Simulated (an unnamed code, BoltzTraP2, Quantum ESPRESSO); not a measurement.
# Quantum ESPRESSO and the unnamed code on the carriers of NiO2

How far can the band-edge numbers of NiO2 be trusted? Compute them twice, with different programs.

Main program and level: Quantum ESPRESSO 7.5 and the unnamed code; DFT PBEsol, scalar-relativistic, plane waves, PseudoDojo norm-conserving pseudopotentials.

## 1. The structure

Symmetry: P-3m1, No. 164, trigonal system. The conventional cell has a = 2.785 Å, b = 2.785 Å, c = 4.777 Å, α = 90.00°, β = 90.00°, γ = 120.00°. Nearest to Ni lie 6 O at 1.86 Å. Nearest to O lie 3 Ni at 1.86 Å. Farther neighbours and most contacts between anions are not listed.

## 2. Ground state, Quantum ESPRESSO

The self-consistent density of the unstrained cell, on which its band runs build.

The input, scf.in:

```
 &control
    calculation='scf',
    prefix='x',
    outdir='./tmp',
    pseudo_dir='./pseudo',
    tprnfor=.true.,
    tstress=.true.,
 /
 &system
    ibrav=0,
    nat=3,
    ntyp=2,
    ecutwfc=98.0,
    occupations='fixed',
    nbnd=17,
 /
 &electrons
    conv_thr=1.0d-12,
    mixing_beta=0.7,
    electron_maxstep=100,
 /
ATOMIC_SPECIES
 Ni     58.6934  Ni.upf
 O      15.9990  O.upf
CELL_PARAMETERS angstrom
     2.785240992    0.000000000    0.000000000
    -1.392620497    2.412089455    0.000000000
     0.000000000    0.000000000    4.777265325
ATOMIC_POSITIONS crystal
 Ni     0.000000000   0.000000000   0.500000000
 O      0.666666667   0.333333333   0.694833100
 O      0.333333333   0.666666667   0.305166900
K_POINTS automatic
 12 12 6 0 0 0
```

Started as:

```sh
$ OMP_NUM_THREADS=1 mpirun -n 4 pw.x -nk 4 -in scf.in > scf.out
```

Output:

```text
Program PWSCF v.7.5

     This program is part of the open-source Quantum ESPRESSO suite
     for quantum simulation of materials; please cite
         "P. Giannozzi et al., J. Phys.:Condens. Matter 21 395502 (2009);
         "P. Giannozzi et al., J. Phys.:Condens. Matter 29 465901 (2017);
         "P. Giannozzi et al., J. Chem. Phys. 152 154105 (2020);
     in publications or presentations arising from this work. More details at

     Message from routine setup:
     using ibrav=0 with symmetry is DISCOURAGED, use correct ibrav instead

     G-vector sticks info
     --------------------
     sticks:   dense  smooth     PW     G-vecs:    dense   smooth      PW
     Sum         745     745    223                28413    28413    4477

     Using Slab Decomposition

     bravais-lattice index     =            0
     lattice parameter (alat)  =       5.2633  a.u.
     unit-cell volume          =     216.5869 (a.u.)^3
     number of atoms/cell      =            3
     number of atomic types    =            2
     number of electrons       =        30.00
     number of Kohn-Sham states=           17
     kinetic-energy cutoff     =      98.0000  Ry
     charge density cutoff     =     392.0000  Ry
     scf convergence threshold =      1.0E-12
     mixing beta               =       0.7000
     number of iterations used =            8  plain     mixing
     Exchange-correlation= PBESOL
                           (   1   4  10   8   0   0   0)

     celldm(1)=   5.263343  celldm(2)=   0.000000  celldm(3)=   0.000000
     celldm(4)=   0.000000  celldm(5)=   0.000000  celldm(6)=   0.000000

     crystal axes: (cart. coord. in units of alat)
               a(1) = (   1.000000   0.000000   0.000000 )
               a(2) = (  -0.500000   0.866025   0.000000 )
               a(3) = (   0.000000   0.000000   1.715207 )

     reciprocal axes: (cart. coord. in units 2 pi/alat)
               b(1) = (  1.000000  0.577350 -0.000000 )
               b(2) = (  0.000000  1.154701  0.000000 )
               b(3) = (  0.000000 -0.000000  0.583020 )

     PseudoPot. # 1 for Ni read from file:
     ./pseudo/Ni.upf
     Pseudo is Norm-conserving + core correction, Zval = 18.0
     Using radial grid of 1356 points,  6 beta functions with:
                l(1) =   0
                l(2) =   0
                l(3) =   1
                l(4) =   1
                l(5) =   2
                l(6) =   2

     PseudoPot. # 2 for O  read from file:
     ./pseudo/O.upf
     Pseudo is Norm-conserving + core correction, Zval =  6.0
     Using radial grid of  936 points,  5 beta functions with:
                l(1) =   0
                l(2) =   0
                l(3) =   1
                l(4) =   1
                l(5) =   2

     atomic species   valence    mass     pseudopotential
     Ni               18.00    58.69340     Ni( 1.00)
     O                 6.00    15.99900     O ( 1.00)

     12 Sym. Ops., with inversion, found

   Cartesian axes

     site n.     atom                  positions (alat units)
         1        Ni     tau(   1) = (   0.0000000   0.0000000   0.8576036  )
         2        O      tau(   2) = (   0.5000000   0.2886751   1.1917827  )
         3        O      tau(   3) = (  -0.0000000   0.5773503   0.5234245  )

     number of k points=   100

     Number of k-points >= 100: set verbosity='high' to print them.

     Dense  grid:    28413 G-vectors     FFT dimensions: (  36,  36,  60)

     Initial potential from superposition of free atoms

     starting charge      29.9998, renormalised to      30.0000
     Starting wfcs are   18 randomized atomic wfcs

     per-process dynamical memory:    46.5 Mb

     Self-consistent Calculation

     iteration #  1     ecut=    98.00 Ry     beta= 0.70
     Davidson diagonalization with overlap
     ethr =  1.00E-02,  avg # of iterations =  2.0

     total energy              =    -400.61540028 Ry
     estimated scf accuracy    <       0.75444237 Ry

     iteration #  2     ecut=    98.00 Ry     beta= 0.70
     Davidson diagonalization with overlap
     ethr =  2.51E-03,  avg # of iterations =  2.0

     total energy              =    -400.41673563 Ry
     estimated scf accuracy    <       6.23531837 Ry

     iteration #  3     ecut=    98.00 Ry     beta= 0.70
     Davidson diagonalization with overlap
     ethr =  2.51E-03,  avg # of iterations =  2.0

     total energy              =    -401.07293597 Ry
     estimated scf accuracy    <       0.02140119 Ry

     iteration #  4     ecut=    98.00 Ry     beta= 0.70
     Davidson diagonalization with overlap
     ethr =  7.13E-05,  avg # of iterations =  2.0

     total energy              =    -401.07914540 Ry
     estimated scf accuracy    <       0.00146393 Ry

     iteration #  5     ecut=    98.00 Ry     beta= 0.70
     Davidson diagonalization with overlap
     ethr =  4.88E-06,  avg # of iterations =  1.9

     total energy              =    -401.07914351 Ry
     estimated scf accuracy    <       0.00032058 Ry

     iteration #  6     ecut=    98.00 Ry     beta= 0.70
     Davidson diagonalization with overlap
     ethr =  1.07E-06,  avg # of iterations =  1.2

     total energy              =    -401.07918058 Ry
     estimated scf accuracy    <       0.00000402 Ry

     iteration #  7     ecut=    98.00 Ry     beta= 0.70
     Davidson diagonalization with overlap
     ethr =  1.34E-08,  avg # of iterations =  3.0

     total energy              =    -401.07918267 Ry
     estimated scf accuracy    <       0.00000171 Ry

     iteration #  8     ecut=    98.00 Ry     beta= 0.70
     Davidson diagonalization with overlap
     ethr =  5.69E-09,  avg # of iterations =  1.1

     total energy              =    -401.07918247 Ry
     estimated scf accuracy    <       0.00000061 Ry

     iteration #  9     ecut=    98.00 Ry     beta= 0.70
     Davidson diagonalization with overlap
     ethr =  2.03E-09,  avg # of iterations =  2.0

     total energy              =    -401.07918260 Ry
     estimated scf accuracy    <          9.0E-09 Ry

     iteration # 10     ecut=    98.00 Ry     beta= 0.70
     Davidson diagonalization with overlap
     ethr =  2.99E-11,  avg # of iterations =  1.6

     total energy              =    -401.07918260 Ry
     estimated scf accuracy    <          3.0E-09 Ry

     iteration # 11     ecut=    98.00 Ry     beta= 0.70
     Davidson diagonalization with overlap
     ethr =  9.90E-12,  avg # of iterations =  2.0

     total energy              =    -401.07918260 Ry
     estimated scf accuracy    <          1.6E-10 Ry

     iteration # 12     ecut=    98.00 Ry     beta= 0.70
     Davidson diagonalization with overlap
     ethr =  5.29E-13,  avg # of iterations =  2.0

     total energy              =    -401.07918260 Ry
     estimated scf accuracy    <          3.4E-12 Ry

     iteration # 13     ecut=    98.00 Ry     beta= 0.70
     Davidson diagonalization with overlap
     ethr =  1.00E-13,  avg # of iterations =  1.0

     End of self-consistent calculation

     Number of k-points >= 100: set verbosity='high' to print the bands.

     highest occupied, lowest unoccupied level (ev):     7.0507    7.9826

!    total energy              =    -401.07918260 Ry
     estimated scf accuracy    <          7.1E-13 Ry

     The total energy is the sum of the following terms:
     one-electron contribution =    -345.33437573 Ry
     hartree contribution      =     184.94999913 Ry
     xc contribution           =     -58.60219548 Ry
     ewald contribution        =    -182.09261051 Ry

     convergence has been achieved in  13 iterations

     Forces acting on atoms (cartesian axes, Ry/au):

     atom    1 type  1   force =     0.00000000    0.00000000    0.00000000
     atom    2 type  2   force =    -0.00000000   -0.00000000   -0.00000580
     atom    3 type  2   force =     0.00000000    0.00000000    0.00000580

     Total force =     0.000008     Total SCF correction =     0.000000

     Computing stress (Cartesian axis) and pressure

          total   stress  (Ry/bohr**3)                   (kbar)     P=        0.47
   0.00000101   0.00000000   0.00000000            0.15        0.00        0.00
   0.00000000   0.00000101  -0.00000000            0.00        0.15       -0.00
   0.00000000  -0.00000000   0.00000753            0.00       -0.00        1.11

     Writing all to output data dir ./tmp/x.save/ :
     XML data file, charge density, pseudopotentials, collected wavefunctions

   JOB DONE.
```

The job ended after 24 s (4 MPI ranks of Arm Neoverse V2, shared host; peak memory 0.09 GiB; 97 s of CPU time).

This run has no spin polarisation, although Ni can carry a moment.

This step gave:

```
free energy                  : -5456.9603 eV
energy per atom              : -1818.9868 eV
volume per atom              : 10.70 Å³
pressure                     : 0.04700 GPa
gap on the ground-state mesh : 0.9319 eV
```

At this level the gap is 0.93 eV on the k-mesh of the self-consistent run, which can miss the band edges.

## 3. Bands over the whole zone, Quantum ESPRESSO

A mesh of 18×18×8 points at fixed density shows where the extrema lie and feeds the interpolation.

nscf.in, as its differences from scf.in of step 2:

```diff
@@ -1,3 +1,4 @@
  &control
-    calculation='scf',
+  verbosity = 'high'
+    calculation='nscf',
     prefix='x',
@@ -5,6 +6,5 @@
     pseudo_dir='./pseudo',
-    tprnfor=.true.,
-    tstress=.true.,
  /
  &system
+  nbnd = 24
     ibrav=0,
@@ -14,5 +14,6 @@
     occupations='fixed',
-    nbnd=17,
  /
  &electrons
+  diago_full_acc = .true.
+  diago_thr_init = 1.0d-9
     conv_thr=1.0d-12,
@@ -33,2 +34,2 @@
 K_POINTS automatic
- 12 12 6 0 0 0
+ 18 18 8 0 0 0
```

Started as:

```sh
$ OMP_NUM_THREADS=1 mpirun -n 4 pw.x -nk 4 -in nscf.in > nscf.out
```

Output:

```text
[banner, memory and clock lines left out]
Program PWSCF v.7.5

     Atomic positions and unit cell read from directory:
     ./tmp/x.save/

     Message from routine setup:
     using ibrav=0 with symmetry is DISCOURAGED, use correct ibrav instead

     G-vector sticks info

     bravais-lattice index     =            0
     lattice parameter (alat)  =       5.2633  a.u.
     unit-cell volume          =     216.5869 (a.u.)^3
     number of atoms/cell      =            3
     number of atomic types    =            2
     number of electrons       =        30.00
     number of Kohn-Sham states=           24
     kinetic-energy cutoff     =      98.0000  Ry
     charge density cutoff     =     392.0000  Ry
     Exchange-correlation= PBESOL
                           (   1   4  10   8   0   0   0)

     celldm(1)=   5.263343  celldm(2)=   0.000000  celldm(3)=   0.000000
     celldm(4)=   0.000000  celldm(5)=   0.000000  celldm(6)=   0.000000

     crystal axes: (cart. coord. in units of alat)
               a(1) = (   1.000000   0.000000   0.000000 )
               a(2) = (  -0.500000   0.866025   0.000000 )
               a(3) = (   0.000000   0.000000   1.715207 )

     reciprocal axes: (cart. coord. in units 2 pi/alat)
               b(1) = (  1.000000  0.577350 -0.000000 )
               b(2) = (  0.000000  1.154701  0.000000 )
               b(3) = (  0.000000 -0.000000  0.583020 )

     PseudoPot. # 1 for Ni read from file:
     ./pseudo/Ni.upf
     Pseudo is Norm-conserving + core correction, Zval = 18.0
     Using radial grid of 1356 points,  6 beta functions with:
                l(1) =   0
                l(2) =   0
                l(3) =   1
                l(4) =   1
                l(5) =   2
                l(6) =   2

     PseudoPot. # 2 for O  read from file:
     ./pseudo/O.upf
     Pseudo is Norm-conserving + core correction, Zval =  6.0
     Using radial grid of  936 points,  5 beta functions with:
                l(1) =   0
                l(2) =   0
                l(3) =   1
                l(4) =   1
                l(5) =   2

     atomic species   valence    mass     pseudopotential
     Ni               18.00    58.69340     Ni( 1.00)
     O                 6.00    15.99900     O ( 1.00)

     12 Sym. Ops., with inversion, found

   Cartesian axes

     site n.     atom                  positions (alat units)
         1        Ni     tau(   1) = (   0.0000000   0.0000000   0.8576036  )
         2        O      tau(   2) = (   0.5000000   0.2886751   1.1917827  )
         3        O      tau(   3) = (  -0.0000000   0.5773503   0.5234245  )

   Crystallographic axes

     site n.     atom                  positions (cryst. coord.)
         1        Ni     tau(   1) = (  0.0000000  0.0000000  0.5000000  )
         2        O      tau(   2) = (  0.6666667  0.3333333  0.6948331  )
         3        O      tau(   3) = (  0.3333333  0.6666667  0.3051669  )

     number of k points=   266
                       cart. coord. in units 2pi/alat
        k(    1) = (   0.0000000   0.0000000   0.0000000), wk =   0.0007716
        k(    2) = (   0.0000000   0.0000000   0.0728775), wk =   0.0015432
        k(    3) = (   0.0000000   0.0000000   0.1457550), wk =   0.0015432
        k(    4) = (   0.0000000   0.0000000   0.2186325), wk =   0.0015432
        k(    5) = (   0.0000000   0.0000000  -0.2915100), wk =   0.0007716
        k(    6) = (   0.0000000   0.0641500   0.0000000), wk =   0.0046296
        [...]

                       cryst. coord.
        k(    1) = (   0.0000000   0.0000000   0.0000000), wk =   0.0007716
        k(    2) = (   0.0000000   0.0000000   0.1250000), wk =   0.0015432
        k(    3) = (   0.0000000   0.0000000   0.2500000), wk =   0.0015432
        k(    4) = (   0.0000000   0.0000000   0.3750000), wk =   0.0015432
        k(    5) = (   0.0000000   0.0000000  -0.5000000), wk =   0.0007716
        k(    6) = (   0.0000000   0.0555556   0.0000000), wk =   0.0046296
        [...]

     Dense  grid:    28413 G-vectors     FFT dimensions: (  36,  36,  60)

     Dynamical RAM for                 wfc:       1.30 MB

     Dynamical RAM for     wfc (w. buffer):       1.30 MB

     Dynamical RAM for           str. fact:       0.87 MB

     Dynamical RAM for           local pot:       0.00 MB

     Dynamical RAM for          nlocal pot:       2.38 MB

     Dynamical RAM for                qrad:       3.18 MB

     Dynamical RAM for          rho,v,vnew:       3.08 MB

     Dynamical RAM for           G-vectors:       1.84 MB

     Dynamical RAM for          h,s,v(r/c):       0.11 MB

     Dynamical RAM for          <psi|beta>:       0.02 MB

     Dynamical RAM for                 psi:       2.60 MB

     Dynamical RAM for                hpsi:       2.60 MB

     Dynamical RAM for      wfcinit/wfcrot:       2.61 MB

     The potential is recalculated from file :
     ./tmp/x.save/charge-density

     Starting wfcs are   18 randomized atomic wfcs +    6 random wfcs

     Band Structure Calculation
     Davidson diagonalization with overlap

     Computing kpt #:     1  of    67 on this pool

     Computing kpt #:     2  of    67 on this pool

     Computing kpt #:     3  of    67 on this pool

     Computing kpt #:     4  of    67 on this pool

     Computing kpt #:     5  of    67 on this pool

     Computing kpt #:     6  of    67 on this pool

     Computing kpt #:     7  of    67 on this pool

     Computing kpt #:     8  of    67 on this pool

     Computing kpt #:     9  of    67 on this pool

     Computing kpt #:    10  of    67 on this pool

     Computing kpt #:    11  of    67 on this pool

     Computing kpt #:    12  of    67 on this pool

     Computing kpt #:    13  of    67 on this pool

     Computing kpt #:    14  of    67 on this pool

     Computing kpt #:    15  of    67 on this pool

     Computing kpt #:    16  of    67 on this pool

[...]
Computing kpt #:    60  of    67 on this pool

     Computing kpt #:    61  of    67 on this pool

     Computing kpt #:    62  of    67 on this pool

     Computing kpt #:    63  of    67 on this pool

     Computing kpt #:    64  of    67 on this pool

     Computing kpt #:    65  of    67 on this pool

     Computing kpt #:    66  of    67 on this pool

     Computing kpt #:    67  of    67 on this pool

     ethr =  1.00E-09,  avg # of iterations = 18.4

     End of band structure calculation

          k = 0.0000 0.0000 0.0000 (  3539 PWs)   bands (ev):

   -96.9675 -57.5454 -57.5454 -57.2719 -12.7667 -10.1789   1.1598   1.2456
     1.2456   4.8969   4.8969   5.8245   5.8245   6.0233   6.7282   9.2647
     9.2647  14.5989  18.0145  21.2042  26.7532  26.7532  29.7985  31.0630

          k = 0.0000 0.0000 0.0729 (  3551 PWs)   bands (ev):

   -96.9675 -57.5454 -57.5454 -57.2719 -12.7572 -10.1972   1.2287   1.2463
     1.2463   4.8967   4.8967   5.8214   5.8214   5.8465   6.7988   9.2682
     9.2682  14.7761  17.9646  21.0612  26.7538  26.7538  29.4626  31.2263

          k = 0.0000 0.0000 0.1458 (  3550 PWs)   bands (ev):

   -96.9675 -57.5454 -57.5454 -57.2719 -12.7338 -10.2414   1.2480   1.2480
     1.4070   4.8961   4.8961   5.4812   5.8140   5.8140   6.9001   9.2766
     9.2766  15.2641  17.7741  20.7299  26.7565  26.7565  28.8824  30.9357

          k = 0.0000 0.0000 0.2186 (  3538 PWs)   bands (ev):

   -96.9675 -57.5454 -57.5454 -57.2719 -12.7097 -10.2862   1.2497   1.2497
     1.6075   4.8955   4.8955   5.1384   5.8066   5.8066   6.9618   9.2850
     9.2850  15.9536  17.3594  20.4269  26.7610  26.7610  28.4344  30.6765

     [... levels at further points cut ...]
          k =-0.2778 0.5453-0.2186 (  3546 PWs)   bands (ev):

   -96.9619 -57.5890 -57.5782 -57.2631 -10.6637 -10.5535   1.0011   1.1784
     1.9823   3.3230   3.4925   4.1806   5.2665   6.1076   6.3677   8.5282
     8.5922  20.3649  21.6376  22.1166  22.7804  23.2697  23.8673  26.8205

     highest occupied, lowest unoccupied level (ev):     7.0578    7.9608

     XML data file, pseudopotentials, collected wavefunctions
```

Wall time 31 s (4 MPI ranks); peak memory 0.08 GiB; 2.1 min of CPU time.

This step gave:

- gap on the band mesh: 0.903 eV

[end of part 1 of 4]

[Launcher and loader lines and one remark on files are left out of these logs.]

[Logs are printed without paths, hosts, clocks, repeated set-up lines and the standing remarks that a program may print on its own settings, such as how far it seeks lower states.]

[Hosts, paths, dates, database ids (printed as entryN), source tags and the programs' standing remarks are cut or masked in the printed files.]
